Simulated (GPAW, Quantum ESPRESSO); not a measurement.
# SrCoO3 (Pm-3m): the O K absorption edge, part 2 of 4

Aim: the O K edge of SrCoO3 (Pm-3m) by two routes, a Lanczos recursion (XSpectra) and a sum over empty bands (GPAW), to see which features are robust.

Quantum ESPRESSO 7.5 and GPAW 26.7.0; core-hole supercells, plane-wave PAW LDA.

So far. Step 2 (The field without a hole (Quantum ESPRESSO)): The mesh shows no gap, so the system is treated as a metal and the core electron is put at the Fermi level (neutral cell). Step 3 (Spectrum without a core hole, O atom 3 (Quantum …): Main maxima below 24 eV (height): 0.3 eV (1.82), 2.0 eV (1.23), 9.1 eV (1.60), 14.8 eV (2.07), 16.3 eV (1.97) and 22.8 eV (1.21).

## (6) The atom with a core hole (Quantum ESPRESSO)

Level of this step: all-electron atom with a core hole and its PAW potential, LDA, scalar-relativistic (Quantum ESPRESSO).

The frozen core must hold the hole, so the absorber gets a data set of its own.

O.lda-n-kjpaw-1sch.ld1.in reads:

```
&input
   title='O', zed=8., rel=1, iswitch=3, dft='PZ',
   config='1s1 2s2 2p5'
/
&inputp
   file_pseudopw='O.lda-n-kjpaw-1sch.UPF', author='',
   lpaw=.true.,
   pseudotype=3,
   lloc=-1,
   rcloc=1.1,
   which_augfun='PSQ',
   rmatch_augfun_nc=.true.,
   nlcc=.true.,
   new_core_ps=.true.,
   rcore=0.7,
   tm=.true.,
   zval=7,
   lgipaw_reconstruction=.true., use_paw_as_gipaw=.true.
/
4
2S  1  0  2.00  0.00  1.00  1.30  0.0
2S  1  0  0.00  1.00  1.00  1.30  0.0
2P  2  1  5.00  0.00  0.90  1.35  0.0
2P  2  1  0.00  0.05  0.90  1.35  0.0
```

Command:

```bash
$ ld1.x < O.lda-n-kjpaw-1sch.ld1.in > O.lda-n-kjpaw-1sch.ld1.out
```

The program printed:

```text
     [... banner and references ...]
PAW data will be used for GIPAW calculation
     --------------------------- All-electron run ----------------------------

     O
     scalar relativistic calculation

     atomic number is  8.00
     dft =PZ   lsd =0 sic =0 latt =0  beta=0.20 tr2=1.0E-14
     Exchange-correlation= PZ
                           (   1   1   0   0   0   0   0)
     mesh =1095 r(mesh) =  99.04343 a.u. xmin = -7.00 dx = 0.01250
     1 Ry =  13.60569312 eV, c = 137.03599908

     n l     nl                  e(Ry)          e(Ha)          e(eV)
     1 0     1S 1( 1.00)       -41.9355       -20.9678      -570.5619
     2 0     2S 1( 2.00)        -1.9275        -0.9637       -26.2246
     2 1     2P 1( 5.00)        -0.8665        -0.4332       -11.7888

     final scf error:  4.0E-15 reached in  24 iterations

     Etot =    -110.050736 Ry,     -55.025368 Ha,   -1497.316544 eV

     Ekin =     109.503055 Ry,      54.751527 Ha,    1489.864957 eV
     Encl =    -270.735536 Ry,    -135.367768 Ha,   -3683.544616 eV
     Eh   =      63.959833 Ry,      31.979916 Ha,     870.217855 eV
     Exc  =     -12.778088 Ry,      -6.389044 Ha,    -173.854739 eV

     normalization and overlap integrals

     s(1S/1S) =  1.000000  <r> =   0.1934  <r2> =    0.0503  r(max) =   0.1266
     s(1S/2S) = -0.000240
     s(2S/2S) =  1.000000  <r> =   1.0741  <r2> =    1.4086  r(max) =   0.8151
     s(2P/2P) =  1.000000  <r> =   1.0981  <r2> =    1.6070  r(max) =   0.7104

     ------------------------ End of All-electron run ------------------------

     --------------------- Generating PAW atomic setup --------------------

      Generating local potential from pseudized AE potential:
      Matching radius rcloc =   1.1000

[...]
(   1   1   0   0   0   0   0)
     mesh =1095 r(mesh) =  99.04343 a.u. xmin = -7.00 dx = 0.01250
     1 Ry =  13.60569312 eV, c = 137.03599908

     n l     nl                  e(Ry)          e(Ha)          e(eV)
[...]
final scf error:  4.0E-15 reached in  24 iterations

     Etot =    -110.050736 Ry,     -55.025368 Ha,   -1497.316544 eV

     Ekin =     109.503055 Ry,      54.751527 Ha,    1489.864957 eV
     Encl =    -270.735536 Ry,    -135.367768 Ha,   -3683.544616 eV
     Eh   =      63.959833 Ry,      31.979916 Ha,     870.217855 eV
     Exc  =     -12.778088 Ry,      -6.389044 Ha,    -173.854739 eV

     normalization and overlap integrals

     s(1S/1S) =  1.000000  <r> =   0.1934  <r2> =    0.0503  r(max) =   0.1266
     s(1S/2S) = -0.000240
     s(2S/2S) =  1.000000  <r> =   1.0741  <r2> =    1.4086  r(max) =   0.8151
     s(2P/2P) =  1.000000  <r> =   1.0981  <r2> =    1.6070  r(max) =   0.7104

     ------------------------ End of All-electron run ------------------------

     ---------------------- Testing the pseudopotential ----------------------

     O
     scalar relativistic calculation

     atomic number is  8.00   valence charge is  7.00
     dft = SLA  PZ   NOGX NOGC   lsd =0 sic =0 latt =0  beta=0.20 tr2=1.0E-14
     mesh =1095 r(mesh) =  99.04343 xmin = -7.00 dx = 0.01250

     n l     nl             e AE (Ry)        e PS (Ry)    De AE-PS (Ry)
     1 0     2S   1( 2.00)       -1.92747       -1.92748        0.00000
     2 1     2P   1( 5.00)       -0.86646       -0.86647        0.00001

     eps = 5.7E-18  iter =  4

     Etot =    -110.050736 Ry,     -55.025368 Ha,   -1497.316544 eV
     Etotps =   -50.907907 Ry,     -25.453954 Ha,    -692.637362 eV

     Ekin =      48.297585 Ry,      24.148792 Ha,     657.122117 eV
     Encl =    -128.150435 Ry,     -64.075217 Ha,   -1743.575486 eV
     Ehrt =      41.723026 Ry,      20.861513 Ha,     567.670689 eV
     Ecxc =     -12.778083 Ry,      -6.389042 Ha,    -173.854681 eV
     (Ecc =      -0.066544 Ry,      -0.033272 Ha,      -0.905381 eV)

     ---------------------- End of pseudopotential test ----------------------
```

It took 0.64 s on 1 MPI rank of Arm Neoverse V1, shared host; peak memory 0.12 GiB.

Removing the core electron and adding it to the valence shell costs the free atom 530.6 eV.

## (7) Supercell with XCH, O atom 3 (Quantum ESPRESSO)

The holes are 5.4 Å apart. The excited electron is kept in the cell, where it fills the lowest empty states and screens the hole.

scf.in reads:

```
&control
   calculation='scf', prefix='x', pseudo_dir='../pp', outdir='tmp', tprnfor=.true.
/
&system
   ibrav=0, nat=10, ntyp=4, nbnd=50
   ecutwfc=50, ecutrho=360
   occupations='smearing', smearing='mv', degauss=0.015
   nspin=2
   starting_magnetization(2)=0.33
/
&electrons
   conv_thr=1.0e-07, electron_maxstep=120
   mixing_beta=0.3, mixing_mode='local-TF'
/
ATOMIC_SPECIES
Sr 1.0 Sr.lda-spn-kjpaw.UPF
Co 1.0 Co.lda-n-kjpaw.UPF
O0 1.0 O.lda-n-kjpaw-1sch.UPF
O 1.0 O.lda-n-kjpaw.UPF
CELL_PARAMETERS angstrom
  3.82890000 0.00000000 3.82890000
  0.00000000 3.82890000 3.82890000
  0.00000000 -3.82890000 3.82890000
ATOMIC_POSITIONS crystal
Sr   0.00000000 0.00000000 0.00000000
Sr   0.00000000 0.50000000 0.50000000
Co   0.50000000 0.25000000 0.75000000
Co   0.50000000 0.75000000 0.25000000
O0   0.50000000 0.00000000 0.00000000
O    0.50000000 0.50000000 0.50000000
O    0.00000000 0.50000000 0.00000000
O    0.00000000 0.00000000 0.50000000
O    0.50000000 0.00000000 0.50000000
O    0.50000000 0.50000000 0.00000000
K_POINTS automatic
7 7 7 0 0 0
```

Command:

```bash
$ OMP_NUM_THREADS=1 mpirun --oversubscribe --bind-to none -np 4 pw.x -nk 4 -in scf.in > scf.out
```

The program printed:

```text
     [... banner and references ...]
[banner, memory and clock lines left out]
using ibrav=0 with symmetry is DISCOURAGED, use correct ibrav instead

     G-vector sticks info

     bravais-lattice index     =            0
     lattice parameter (alat)  =      10.2326  a.u.
     unit-cell volume          =     757.6152 (a.u.)^3
     number of atoms/cell      =           10
     number of atomic types    =            4
     number of electrons       =        75.00
     number of Kohn-Sham states=           50
     kinetic-energy cutoff     =      50.0000  Ry
     charge density cutoff     =     360.0000  Ry
     scf convergence threshold =      1.0E-07
     mixing beta               =       0.3000
     number of iterations used =            8  local-TF  mixing
     Exchange-correlation= SLA  PZ   NOGX NOGC
                           (   1   1   0   0   0   0   0)

     celldm(1)=  10.232645  celldm(2)=   0.000000  celldm(3)=   0.000000
     celldm(4)=   0.000000  celldm(5)=   0.000000  celldm(6)=   0.000000

     crystal axes: (cart. coord. in units of alat)
               a(1) = (   0.707107   0.000000   0.707107 )
               a(2) = (   0.000000   0.707107   0.707107 )
               a(3) = (   0.000000  -0.707107   0.707107 )

     reciprocal axes: (cart. coord. in units 2 pi/alat)
               b(1) = (  1.414214  0.000000 -0.000000 )
               b(2) = ( -0.707107  0.707107  0.707107 )
               b(3) = ( -0.707107 -0.707107  0.707107 )

     PseudoPot. #1 for Sr:     Pseudo is Projector augmented-wave + core cor, Zval = 10.0

[...]
k = 0.0000 0.0000 0.0000 (  4573 PWs)   bands (ev):

   -23.3148 -23.2273 -11.5427  -8.4867  -7.4629  -7.4629  -7.2178  -7.0605
    -5.7499  -5.7499  -5.6455  -5.3642  -5.3642  -5.3226   0.9999   2.9535
     3.0130   3.0130   3.5242   4.4680   4.5668   4.9421   4.9421   6.1256
     6.1256   6.6010   6.7601   6.7601   7.6301   7.6927   7.7077   7.8109
     8.1633   8.1633   8.8570   8.9006   8.9006   8.9438   8.9438   8.9626
    11.6581  12.2684  14.3137  14.3964  15.1674  16.0848  16.2023  16.2023
    17.1767  17.2547

     [... bands of 79 further k-points ...]

     the Fermi energy is     9.7211 ev

!    total energy              =   -1075.77914438 Ry
     total all-electron energy =    -19127.066864 Ry
     estimated scf accuracy    <          7.5E-09 Ry
     smearing contrib. (-TS)   =      -0.00211925 Ry
     internal energy E=F+TS    =   -1075.77702513 Ry

     The total energy is F=E-TS. E is the sum of the following terms:
     one-electron contribution =     -71.55208857 Ry
     hartree contribution      =     100.20568720 Ry
     xc contribution           =    -146.80293107 Ry
     ewald contribution        =    -376.69190838 Ry
     one-center paw contrib.   =    -580.93578432 Ry

     total magnetization       =     4.56 Bohr mag/cell
     absolute magnetization    =     4.62 Bohr mag/cell

     convergence has been achieved in  21 iterations

     Forces acting on atoms (cartesian axes, Ry/au):

     atom    1 type  1   force =    -0.00000000    0.00000000    0.00000000
     atom    2 type  1   force =    -0.00000000   -0.00000000    0.00000000
     atom    3 type  2   force =     0.00000000    0.10658958   -0.00000000
[...]
atom    9 type  4   force =    -0.00000000    0.00000000    0.00000000
     atom   10 type  4   force =     0.00000000   -0.00000000    0.00000000

     Total force =     0.150740     Total SCF correction =     0.000031

     XML data file, charge density, pseudopotentials, collected wavefunctions
```

Wall time 3.9 min (4 MPI ranks); peak memory 0.29 GiB; 16 min of CPU time.

Energy with the hole: -260237.002 eV, cores included.

## (8) Spectrum with XCH, O atom 3 (Quantum ESPRESSO)

The Lanczos recursion gives the spectrum without computing empty bands; each polarisation needs a run of its own on the full k mesh. xe0 is set between filled and empty states, and states below it are cut, here at the Fermi level, which holds the excited electron. The file of filecore holds the core orbital, taken from the hole-free data set.

xspectra.in reads:

```
&input_xspectra
   calculation='xanes_dipole', edge='K'
   prefix='x', outdir='tmp', xiabs=3, xe0=9.7211
   xonly_plot=.false., x_save_file='xanes.sav'
   xniter=3000, xcheck_conv=20, xerror=0.005
   xcoordcrys=.false., xepsilon(1)=1, xepsilon(2)=0, xepsilon(3)=0
/
&plot
   xnepoint=413, xemin=-10, xemax=45, terminator=.true., cut_occ_states=.true.
   xgamma=0.4
/
&pseudos
   filecore='../O.wfc'
/
&cut_occ
   cut_desmooth=0.1, cut_stepl=0.05, cut_stepu=0.05, cut_ierror=1e-5
/
8 8 8 0 0 0
```

xspectra_1.in, as its differences from xspectra.in of step 8:

```diff
@@ -5,3 +5,3 @@
    xniter=3000, xcheck_conv=20, xerror=0.005
-   xcoordcrys=.false., xepsilon(1)=1, xepsilon(2)=0, xepsilon(3)=0
+   xcoordcrys=.false., xepsilon(1)=0, xepsilon(2)=1, xepsilon(3)=0
 /
```

Command:

```bash
$ OMP_NUM_THREADS=1 mpirun --oversubscribe --bind-to none -np 4 xspectra.x -nk 4 -in xspectra.in > xspectra.out
```

The program printed:

```text
     [... banner and references ...]
Reading input_file

     calculation: xanes_dipole

     xepsilon  [cartesian coordinates]:   1.000000   0.000000   0.000000

     xonly_plot: FALSE
        => complete calculation: Lanczos + spectrum plot

     filecore (core-wavefunction file): ../O.wfc

     main plot parameters:
        cut_occ_states: TRUE
        gamma_mode:  constant
        -> using xgamma [eV]:  0.40
        xemin [eV]: -10.00
        xemax [eV]:  45.00
        xnepoint:  413
        xe0 [eV]:   9.721100 (energy zero read in input file)

     WARNING: variable ef_r is obsolete

                      Reading SCF save directory: x.save

     tmp/x.save/

     Exchange-correlation= PZ
                           (   1   1   0   0   0   0   0)

     G-vector sticks info

                           Getting the Fermi energy

     From SCF save directory (spin polarized work):
        ehomo [eV]:   10.0851 (highest occupied level:max of up and down)
        elumo [eV]:   10.0915 (lowest occupied level:min of up and down)
        ef    [eV]:   10.0851

     -> ef (in eV) will be written in x_save_file

                           Energy zero of the spectrum

     -> ef will NOT be used as energy zero of the spectrum
       (because xe0 read in input file)

     G-vector sticks info

     bravais-lattice index     =            0
     lattice parameter (alat)  =      10.2326  a.u.
     unit-cell volume          =     757.6152 (a.u.)^3
     number of atoms/cell      =           10
     number of atomic types    =            4
     number of electrons       =        75.00
     number of Kohn-Sham states=           50
     kinetic-energy cutoff     =      50.0000  Ry
     charge density cutoff     =     360.0000  Ry
     Exchange-correlation= PZ
                           (   1   1   0   0   0   0   0)

     celldm(1)=  10.232645  celldm(2)=   0.000000  celldm(3)=   0.000000
     celldm(4)=   0.000000  celldm(5)=   0.000000  celldm(6)=   0.000000

     crystal axes: (cart. coord. in units of alat)
               a(1) = (   0.707107   0.000000   0.707107 )
               a(2) = (   0.000000   0.707107   0.707107 )
               a(3) = (   0.000000  -0.707107   0.707107 )

     reciprocal axes: (cart. coord. in units 2 pi/alat)
               b(1) = (  1.414214  0.000000 -0.000000 )
               b(2) = ( -0.707107  0.707107  0.707107 )
               b(3) = ( -0.707107 -0.707107  0.707107 )

     PseudoPot. #1 for Sr:     Pseudo is Projector augmented-wave + core cor, Zval = 10.0

     PseudoPot. #2 for Co:     Pseudo is Projector augmented-wave + core cor, Zval =  9.0

     ../pp/O.lda-n-kjpaw-1sch.UPF
     Pseudo is Projector augmented-wave + core cor, Zval =  7.0
     Shape of augmentation charge: PSQ
     Using radial grid of 1095 points,  4 beta functions with:
                l(1) =   0
                l(2) =   0
                l(3) =   1
                l(4) =   1
     Q(r) pseudized with 0 coefficients

     ../pp/O.lda-n-kjpaw.UPF
     Pseudo is Projector augmented-wave + core cor, Zval =  6.0
     Shape of augmentation charge: PSQ
     Using radial grid of 1095 points,  4 beta functions with:
                l(1) =   0
                l(2) =   0
                l(3) =   1
                l(4) =   1
     Q(r) pseudized with 0 coefficients

     atomic species   valence    mass     pseudopotential
     Sr               10.00     1.00000     Sr( 1.00)
     Co                9.00     1.00000     Co( 1.00)
     O0                7.00     1.00000     O ( 1.00)
     O                 6.00     1.00000     O ( 1.00)

     Starting magnetic structure
     atomic species   magnetization
     Sr              0.000
     Co              0.330
     O0              0.000
     O               0.000

     16 Sym. Ops., with inversion, found

   Cartesian axes

     site n.     atom                  positions (alat units)
         1        Sr     tau(   1) = (   0.0000000   0.0000000   0.0000000  )
         2        Sr     tau(   2) = (   0.0000000   0.0000000   0.7071068  )
[...]
6        O      tau(   6) = (   0.3535534   0.0000000   1.0606602  )
         7        O      tau(   7) = (   0.0000000   0.3535534   0.3535534  )
         8        O      tau(   8) = (   0.0000000  -0.3535534   0.3535534  )
         9        O      tau(   9) = (   0.3535534  -0.3535534   0.7071068  )
        10        O      tau(  10) = (   0.3535534   0.3535534   0.7071068  )

     number of k points=   512  Marzari-Vanderbilt smearing, width (Ry)=  0.0150

     Number of k-points >= 100: set verbosity='high' to print them.

     Dense  grid:    87555 G-vectors     FFT dimensions: (  64,  64,  64)

     Smooth grid:    36085 G-vectors     FFT dimensions: (  48,  48,  48)

     The potential is recalculated from file :
     tmp/x.save/charge-density

     Starting wfcs are   58 atomic wfcs
     Checking if some PAW data can be deallocated...

               Reading core wavefunction file for the absorbing atom

     ../O.wfc successfully read

                              Attributing the PAW radii
                     for the absorbing atom [units: Bohr radius]

        PAW proj 1: r_paw(l= 0)= 1.95  (1.5*r_cut)
        PAW proj 2: r_paw(l= 0)= 1.95  (1.5*r_cut)
        PAW proj 3: r_paw(l= 1)= 2.03  (1.5*r_cut)
        PAW proj 4: r_paw(l= 1)= 2.03  (1.5*r_cut)

        NB: The calculation will not necessary use all these r_paw values.
            - For a edge in the electric-dipole approximation,
              only the r_paw(l=1) values are used.
            - For a K edge in the electric-quadrupole approximation,
              only the r_paw(l=2) values are used.

            - For a L2 or L3 edge in the electric-quadrupole approximation,

              all projectors (s, p and d) are used.

                          Starting XANES calculation
                     in the electric dipole approximation

     Method of calculation based on the Lanczos recursion algorithm
        - STEP 1: Construction of a kpoint-dependent Lanczos basis,
          in which the Hamiltonian is tridiagonal (each 'iter'
          corresponds to the calculation of one more Lanczos vector)
        - STEP 2: Calculation of the cross-section as a continued fraction
          averaged over the k-points.

     ... Begin STEP 1 ...

        Radial transition matrix element(s) used in the calculation of the
        initial vector of the Lanczos basis (|tilde{phi}_abs> normalized)
        | For PAW proj. (l=1) #1: radial matrix element =   0.161351071
        | For PAW proj. (l=1) #2: radial matrix element =   0.207521030

NB: the   256 k-point are not all listed below because npool=  4
        |-------------------------------------------------------------
        ! k-point #     1:  ( 0.0000,  0.0000,  0.0000),  0.0020,   1
        |-------------------------------------------------------------
 okvan= T
        |   Norm of the initial Lanczos vector: 0.11109787E+00
        |   Estimated error at iter     20:   1.00556047
        |   Estimated error at iter     40:   0.71010300
        |   Estimated error at iter     60:   0.15839188
        |   Estimated error at iter     80:   0.13495674
        |   Estimated error at iter    100:   0.01767177
[...]
!   => CONVERGED at iter    140 with error=  0.00111793
        |-------------------------------------------------------------
        ! k-point #     2:  (-0.0884, -0.0884,  0.0884),  0.0020,   1
        |-------------------------------------------------------------
 okvan= T
        |   Norm of the initial Lanczos vector: 0.11107673E+00
[...]
!   => CONVERGED at iter    260 with error=  0.00446006
        |-------------------------------------------------------------
     [... 253 further k-points ...]
        ! k-point #   256:  (-0.7071, -0.0000,  1.2374),  0.0020,   1
        |-------------------------------------------------------------
 okvan= T
        |   Norm of the initial Lanczos vector: 0.11104044E+00
[...]
|   Estimated error at iter    120:   0.04665878
        |   Estimated error at iter    140:   0.02930580
        |   Estimated error at iter    160:   0.01932133
        !   => CONVERGED at iter    180 with error=  0.00426873

     Results of STEP 1 successfully written in x_save_file
     x_save_file name:
     ->  xanes.sav
     x_save_file version:  2

     ... End STEP 1 ...

     ... Begin STEP 2 ...

     The spectrum is calculated using the following parameters:
        xe0 [eV]:    9.7211
        the occupied states are elimintate from the spectrum
        xemin [eV]: -10.00
        xemax [eV]:  45.00
        xnepoint:  413
        constant broadening parameter [eV]:    0.400
        Core level energy [eV]:  -543.1
         (from electron binding energy of neutral atoms in X-ray data booklet)

     Cross-section successfully written in xanes.dat

     ... End STEP 2 ...

                                END JOB XSpectra
```

Wall time 13 min (4 MPI ranks); peak memory 0.17 GiB; 52 min of CPU time.

The O K spectrum, O atom 3, excited-electron core hole (neutral cell) (energy from the energy zero of the input (xe0, at the border of filled and empty states); intensity scaled to a mean of 1 over the first 20 eV; the points at xe0, where the cut of filled states can leave a spike, are interpolated):

```csv
E (eV),intensity
-2.0,0.05
-1.0,0.10
0.0,0.42
1.0,0.80
2.0,0.69
3.0,0.48
4.0,0.18
5.0,0.26
6.0,0.79
7.0,1.52
8.0,1.77
9.0,0.85
10.0,0.76
11.0,1.35
12.0,1.44
13.0,1.82
14.0,2.50
15.0,1.42
16.0,1.25
17.0,0.54
18.0,0.51
19.0,0.60
20.0,0.60
21.0,0.80
22.0,1.31
23.0,0.67
24.0,0.53
25.0,0.57
26.0,0.40
27.0,0.39
28.0,0.50
29.0,0.60
30.0,0.62
31.0,0.61
32.0,0.50
```

Main maxima below 24 eV (height): 0.9 eV (0.80), 7.8 eV (1.92), 11.6 eV (1.53), 13.8 eV (2.74), 15.6 eV (1.53) and 22.0 eV (1.32). 

The total-energy difference is 531.95 eV. One term is added: -8.83 eV, since the hole is spin-paired here and a spin-polarised one costs that much less in the free atom (computed apart). The photon energy is then 523.12 eV. The functional leaves an error in such absolute values: in the free atom LDA prices this hole 4.1 eV below PBE (computed apart), and PBE is itself good to a few eV.

(Part 2 of 4 ends here.)

[Banner, clock and machine lines of the logs are left out without a mark of their own.]

[Logs are printed without paths, hosts, clocks, repeated set-up lines and the standing remarks that a program may print on its own settings, such as how far it seeks lower states.]

[Hosts, paths, dates, database ids (printed as entryN), source tags and the programs' standing remarks are cut or masked in the printed files.]

[Lists of maxima count a maximum above −3 eV only where it reaches 4 % of the highest in the window and stands out from its surroundings by 2 % of it (1.5 % where it reaches 55 %); shoulders and weaker maxima are passed over, and of the rest the first, up to two pre-edge ones and the few strongest are named.]
